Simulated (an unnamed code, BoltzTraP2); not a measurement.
## CsH: band edges, effective masses and transport

How do electrons and holes move in CsH? Find the band edges, their curvature and the transport coefficients against doping.

Main program and level: unnamed code; DFT LDA, scalar-relativistic, plane waves, PAW.

Report form: the programs' logs are mostly left out.

## 1. The structure

The structure is cubic, space group Pm-3m (No. 221). The conventional cell has a = 3.818 Å, b = 3.818 Å, c = 3.818 Å, α = 90.00°, β = 90.00°, γ = 90.00°. Nearest to Cs lie 8 H at 3.31 Å. H has 8 Cs at 3.31 Å nearest. Farther neighbours are not listed.

Coordinates:

```cif
data_structure
_symmetry_space_group_name_H-M 'P 1'
_symmetry_Int_Tables_number 1
_cell_length_a 3.8184
_cell_length_b 3.8184
_cell_length_c 3.8184
_cell_angle_alpha 90.000
_cell_angle_beta 90.000
_cell_angle_gamma 90.000
_cell_volume 55.67
loop_
_atom_site_label
_atom_site_type_symbol
_atom_site_fract_x
_atom_site_fract_y
_atom_site_fract_z
_atom_site_occupancy
Cs1 Cs 0.00000 0.00000 0.00000 1
H2 H 0.50000 0.50000 0.50000 1
```

## 2. A first look on a coarse mesh

A coarse mesh with broad smearing shows cheaply whether there is a gap and how far the cell is from rest. The later settings follow from it.

The input, input.yaml:

```yaml
crystal:
  lattice:
    - [3.818409, 0.0, 0.0]
    - [0.0, 3.818409, 0.0]
    - [0.0, 0.0, 3.818409]
  atoms:
    - { symbol: Cs, position: [0.0, 0.0, 0.0] }
    - { symbol: H, position: [0.5, 0.5, 0.5] }
kpoints:
  mp_grid: { grid: [6, 6, 6] }
hamiltonian:
  xc: lda
scf:
  occupations: { method: gaussian, width: 0.1 }
output:
  forces: true
  stress: true
  eigenvalues: true
```

On the command line:

```sh
$ dft run input.yaml --threads 2 --pin off --max-ram 5120MiB --backend cpu --events-out ev --progress --plain --runs-dir out
```

It took 0.64 s on 2 threads of Arm Neoverse V1, shared host; peak memory 0.27 GiB; 1 s of CPU time.

This step gave:

```
free energy                         : -5520.9061 eV
pressure                            : -1.939 GPa
energy per atom                     : -2760.4531 eV
volume per atom                     : 27.84 Å³
VBM k                               : -0.5, -0.5, -0.5
CBM k                               : 0, 0, -0.5
gap on the ground-state mesh        : 2.298 eV
direct gap on the ground-state mesh : 2.486 eV
```

The cell starts stretched (-1.9 GPa), and the mesh shows a gap of 2.30 eV.

## 3. Relaxation

Gaps and masses hang on the geometry, which is therefore relaxed at this level first.

input.yaml, the sections that differ from step 2:

```yaml
kpoints:
  mp_grid: { grid: [8, 8, 8] }
scf:
  occupations: { method: gaussian, width: 0.02 }
output:
  forces: true
  stress: true
  eigenvalues: true
  write_density: true
  write_potential: true
  elf: true
  volumetric_format: npy
relax:
  adjacent_minimum: "off"
  f_tol: 0.005
  max_steps: 80
  cell: { stress_tol: 0.05 }
# crystal, hamiltonian: as in step 2
```

The job ended after 4.6 s (2 threads; peak memory 0.31 GiB; 8.7 s of CPU time).

Step by step:

```
step  energy less that of the first step (eV)  largest force component (eV/Å)  pressure (GPa)  volume (Å³)
   1                                   0.0000                          0.0000           -1.94        55.67
   2                                  -0.0393                          0.0000           -1.12        51.71
   3                                  -0.0517                          0.0000            0.46        47.11
   4                                  -0.0531                          0.0000            0.01        48.17
  5*                                  -0.0522                          0.0000            0.00        48.17
```

Relaxation steps marked * repeat the geometry before them on a plane-wave basis chosen anew for their cell, so energy and pressure can jump there.

Forces are held to the 48 operations that the run works with; a distortion that breaks them can't arise in this run.

```
conventional cell, symmetrised  before  after   change
                         a (Å)   3.818  3.639   -4.7 %
                         b (Å)   3.818  3.639   -4.7 %
                         c (Å)   3.818  3.639   -4.7 %
              volume (Å³/atom)   27.84  24.09  -13.5 %
```

The relaxed structure:

```
Cs H
1.0
     3.63860    0.00000    0.00000
     0.00000    3.63860    0.00000
     0.00000    0.00000    3.63860
Cs H
1 1
Direct
  0.00000 0.00000 0.00000
  0.50000 0.50000 0.50000
```

Numbers from this step:

- free energy: -5520.9584 eV
- pressure: -0.003314 GPa
- energy per atom: -2760.4792 eV
- volume per atom: 24.09 Å³
- CBM k: -0.5, -0.5, -0.5
- gap on the ground-state mesh: 2.420 eV
- direct gap on the ground-state mesh: 2.420 eV

ELF in the ac plane at fractional y = 0.500, with atoms of H within 0.2 Å of it. It is the smooth field of the valence electrons, not physical close to the nuclei.

Values, 14 rows by 14 columns, each cell a mean:
```
0.0 0.0 0.0 0.0 0.0 0.0 0.1 0.1 0.1 0.0 0.0 0.0 0.0 0.0
0.0 0.0 0.0 0.0 0.1 0.1 0.3 0.3 0.2 0.1 0.1 0.0 0.0 0.0
0.0 0.0 0.0 0.1 0.2 0.5 0.7 0.8 0.7 0.4 0.2 0.1 0.0 0.0
0.0 0.0 0.1 0.2 0.6 0.9 1.0 1.0 1.0 0.8 0.5 0.2 0.1 0.0
0.0 0.0 0.2 0.5 0.9 1.0 1.0 1.0 1.0 1.0 0.8 0.4 0.1 0.0
0.0 0.1 0.3 0.8 1.0 1.0 1.0 1.0 1.0 1.0 1.0 0.7 0.2 0.1
0.0 0.1 0.4 0.9 1.0 1.0 1.0 1.0 1.0 1.0 1.0 0.8 0.3 0.1
0.0 0.1 0.4 0.8 1.0 1.0 1.0 1.0 1.0 1.0 1.0 0.7 0.3 0.1
0.0 0.1 0.2 0.6 0.9 1.0 1.0 1.0 1.0 1.0 0.9 0.5 0.1 0.0
0.0 0.0 0.1 0.3 0.7 0.9 1.0 1.0 1.0 0.9 0.6 0.2 0.1 0.0
0.0 0.0 0.0 0.1 0.3 0.6 0.8 0.9 0.8 0.5 0.2 0.1 0.0 0.0
0.0 0.0 0.0 0.0 0.1 0.2 0.4 0.4 0.3 0.2 0.1 0.0 0.0 0.0
0.0 0.0 0.0 0.0 0.0 0.1 0.1 0.1 0.1 0.0 0.0 0.0 0.0 0.0
0.0 0.0 0.0 0.0 0.0 0.0 0.0 0.0 0.0 0.0 0.0 0.0 0.0 0.0
```
Columns run along a (3.6 Å), rows up along c (3.6 Å). Atoms in or near the plane, at fractional coordinates: H at (0.50, 0.50).

Valence density in the ac plane at fractional y = 0.500, with atoms of H within 0.2 Å of it. It is the smooth field of the valence electrons, not physical close to the nuclei.

Values in e/Å³, 14 rows by 14 columns, each cell a mean:
```
0.1 0.1 0.1 0.0 0.0 0.0 0.0 0.0 0.0 0.0 0.0 0.0 0.1 0.1
0.1 0.1 0.0 0.0 0.0 0.0 0.0 0.0 0.0 0.0 0.0 0.0 0.0 0.1
0.0 0.0 0.0 0.0 0.1 0.1 0.1 0.1 0.1 0.1 0.1 0.0 0.0 0.0
0.0 0.0 0.0 0.1 0.1 0.1 0.2 0.2 0.1 0.1 0.1 0.1 0.0 0.0
0.0 0.0 0.0 0.1 0.1 0.2 0.3 0.3 0.3 0.2 0.1 0.1 0.0 0.0
0.0 0.0 0.1 0.1 0.2 0.3 0.6 0.8 0.5 0.3 0.1 0.1 0.0 0.0
0.0 0.0 0.1 0.1 0.2 0.4 0.9 1.3 0.8 0.3 0.2 0.1 0.0 0.0
0.0 0.0 0.1 0.1 0.2 0.4 0.7 0.9 0.6 0.3 0.2 0.1 0.0 0.0
0.0 0.0 0.0 0.1 0.1 0.2 0.4 0.4 0.3 0.2 0.1 0.1 0.0 0.0
0.0 0.0 0.0 0.1 0.1 0.1 0.2 0.2 0.2 0.1 0.1 0.1 0.0 0.0
0.0 0.0 0.0 0.1 0.1 0.1 0.1 0.1 0.1 0.1 0.1 0.0 0.0 0.0
0.1 0.1 0.0 0.0 0.0 0.0 0.1 0.1 0.1 0.0 0.0 0.0 0.0 0.1
0.1 0.1 0.1 0.0 0.0 0.0 0.0 0.0 0.0 0.0 0.0 0.0 0.1 0.1
0.1 0.1 0.1 0.0 0.0 0.0 0.0 0.0 0.0 0.0 0.0 0.0 0.1 0.1
```
Columns run along a (3.6 Å), rows up along c (3.6 Å). Atoms in or near the plane, at fractional coordinates: H at (0.50, 0.50).

Electrostatic potential energy in the ac plane at fractional y = 0.500, with atoms of H within 0.2 Å of it. With pseudopotentials it is smooth inside the atoms' cores, unlike the true potential.

Ten even steps from '0' (-17 eV) to '9' (10 eV), each cell a mean:
```
88899999999888
88899999999988
88999999999998
99999999999999
99999988999999
99999831599999
99999700189999
99999820389999
99999987899999
99999999999999
89999999999999
88899999999988
88899999999888
88889999999888
```
Columns run along a (3.6 Å; values clipped at the 3rd and 97th percentile), rows up along c (3.6 Å). Atoms in or near the plane, at fractional coordinates: H at (0.50, 0.50).

## 4. Relaxing the structure

This relaxation starts from the cell in which the run before ended, with a plane-wave basis chosen for that cell.

Edit input.yaml of step 3 so:

```diff
@@ -2,5 +2,5 @@
   lattice:
-    - [3.818409, 0.0, 0.0]
-    - [0.0, 3.818409, 0.0]
-    - [0.0, 0.0, 3.818409]
+    - [3.63859862, 0.0, 0.0]
+    - [0.0, 3.63859862, 0.0]
+    - [0.0, 0.0, 3.63859862]
   atoms:
```

Elapsed: 1.8 s, on 2 threads; peak memory 0.3 GiB.

Little changed from the start: no atom moved by 0.005 Å and no cell edge by 0.1 %.

This step gave:

| Quantity | Value |
| --- | --- |
| pressure | -0.003315 GPa |

## 5. Tighter thresholds

The runs that follow take small differences, which need a base closer to rest than an ordinary relaxation gives.

input.yaml, the sections that differ from step 4:

```yaml
scf:
  occupations: { method: fixed }
output:
  forces: true
  stress: true
  eigenvalues: true
relax:
  adjacent_minimum: "off"
  f_tol: 0.001
  max_steps: 60
  cell: { stress_tol: 0.01 }
# crystal, kpoints, hamiltonian: as in step 4
```

It took 1.9 s on 2 threads; peak memory 0.29 GiB.

Little changed from the start: no atom moved by 0.005 Å and no cell edge by 0.1 %.

This step gave:

* pressure: -0.003312 GPa

## 6. Band mesh and path

A mesh of 18×18×18 points at fixed density shows where the extrema lie and feeds the interpolation.

input.yaml, the sections that differ from step 5:

```yaml
kpoints:
  mp_grid: { grid: [8, 8, 8] }
  band_path:
    path:
      - [[0.0, 0.0, 0.0], [0.0, 0.5, 0.0], [0.5, 0.5, 0.0], [0.0, 0.0, 0.0], [0.5, 0.5, 0.5], [0.0, 0.5, 0.0]]
      - [[0.5, 0.5, 0.5], [0.5, 0.5, 0.0]]
    npoints: 8
scf:
  occupations: { method: gaussian, width: 0.01 }
  n_extra_bands: 8
output:
  eigenvalues: true
  boltztrap: { nscf_kmesh: [18, 18, 18] }
checkpoint:
  read: start.run
  write: ck
  compress: false
  write_wavefunctions: false
  write_every: 100000
# crystal, hamiltonian: as in step 5
# relax: removed
```

The job ended after 3.9 s (2 threads; peak memory 0.31 GiB).

The electronic bands at the labelled points (eV, zero at the Fermi level of the run; v1 is the highest filled band, c1 the lowest empty one):

```
    point     v1    c1    c2    c3     c4
        Γ  -3.37  1.93  1.93  7.05   9.17
  halfway  -2.37  2.33  2.74  6.23   6.31
        X  -1.23  1.47  2.86  5.11   5.11
  halfway  -1.99  2.50  4.51  4.74   5.56
        M  -2.77  3.36  5.67  5.96   5.96
  halfway  -2.01  2.39  4.44  4.86   6.39
        Γ  -3.37  1.93  1.93  7.05   9.17
  halfway  -1.90  3.55  3.55  5.43   5.53
        R  -1.21  1.21  1.21  1.21  10.81
  halfway  -2.00  2.45  3.37  5.45   5.65
        X  -1.23  1.47  2.86  5.11   5.11
jump to R  -1.21  1.21  1.21  1.21  10.81
  halfway  -2.21  2.57  2.57  3.27   6.07
        M  -2.77  3.36  5.67  5.96   5.96
```

The path shows a direct gap of 2.42 eV (valence top at R, conduction bottom at R).

## 7. Effective masses

The curvature is taken from levels at small steps around each extremum, in 13 directions and at two step lengths.

input.yaml, the sections that differ from step 6:

```yaml
kpoints:
  mp_grid: { grid: [8, 8, 8] }
output:
  eigenvalues: true
  eigenstates:
    kpoints:
      - [-0.5, -0.5, -0.5]
      - [-0.495367192, -0.5, -0.5]
      - [-0.5, -0.495367192, -0.5]
      - [-0.5, -0.5, -0.495367192]
      - [-0.49672411, -0.49672411, -0.5]
      - [-0.49672411, -0.50327589, -0.5]
      - [-0.49672411, -0.5, -0.49672411]
      - [-0.49672411, -0.5, -0.50327589]
      [... 257 more points cut here ...]
# crystal, hamiltonian, scf, checkpoint: as in step 6
```

Elapsed: 4.2 s, on 2 threads; peak memory 0.32 GiB.

This step gave:

| Quantity | Value |
| --- | --- |
| gap | 2.420 eV |
| least direct gap at the extrema | 2.420 eV |

Principal masses from central differences at 0.008 and 0.03 1/Å; none where several bands meet, where no mass tensor could be fitted or where the gap at the point is too small for a parabola. Band extrema:

```
      band  point    k1    k2    k3  valleys in the zone  degeneracy  E - E_VBM (eV)  direct gap there (eV)  m1 (m_e)  m2 (m_e)  m3 (m_e)  DOS mass of one valley (m_e)  conductivity mass (m_e)  non-parabolicity (1/eV)
conduction      R  -0.5  -0.5  -0.5                    1           3            2.42                   2.42         -         -         -                             -                        -                        -
conduction      X     0     0  -0.5                    3           1           2.683                  2.703      0.28     0.367     0.367                         0.335                    0.332                        -
conduction      Γ     0     0     0                    1           2           3.144                  5.298         -         -         -                             -                        -                        -
   valence      R  -0.5  -0.5  -0.5                    1           1               0                   2.42     0.345     0.345     0.345                         0.345                    0.345                        -
   valence      X     0     0  -0.5                    3           1         -0.0198                  2.703     0.357      0.79      0.79                         0.606                    0.563                        -
```

Cartesian directions of the cell. Directional masses, by row:

```
      band  point  branch from the edge  offset from the edge (eV)  m along 100 (m_e)  m along 010 (m_e)  m along 001 (m_e)  m along 110 (m_e)  m along 101 (m_e)  m along 011 (m_e)  m along 111 (m_e)
conduction      R                     1                          0              0.499              0.499              0.499               1.13               1.13               1.13              0.793
conduction      R                     2                          0              0.499              0.499              0.499              0.499              0.499              0.499              0.793
conduction      R                     3                          0              0.224              0.224              0.224              0.179              0.179              0.179              0.168
conduction      X                     1                          0              0.367              0.367               0.28              0.367              0.318              0.318              0.332
conduction      Γ                     1                          0               1.64               1.64               1.64              0.876              0.876              0.876              0.597
conduction      Γ                     2                          0              0.365              0.365              0.365              0.453              0.453              0.453              0.597
   valence      R                     1                          0              0.345              0.345              0.345              0.345              0.345              0.345              0.345
   valence      X                     1                          0               0.79               0.79              0.357              0.791              0.492              0.492              0.563
```

The band alignment (eV, zero at the valence-band maximum):

```
              energy (eV)
conduction R         2.42
conduction R         2.42
conduction R         2.42
conduction X         2.68
conduction Γ         3.14
conduction Γ         3.14
   valence R         0.00
   valence X        -0.02
```

The refined gap is 2.420 eV, within a few meV of the value on the ground-state mesh. Spin–orbit coupling is left out, and with these heavy atoms it can move the edges and change the masses.

(Part 1 of 3 ends here.)

[Launcher and loader lines and one remark on files are left out of these logs.]

[Logs are printed without paths, hosts, clocks, repeated set-up lines and the standing remarks that a program may print on its own settings, such as how far it seeks lower states.]

[Hosts, paths, dates, database ids (printed as entryN), source tags and the programs' standing remarks are cut or masked in the printed files.]
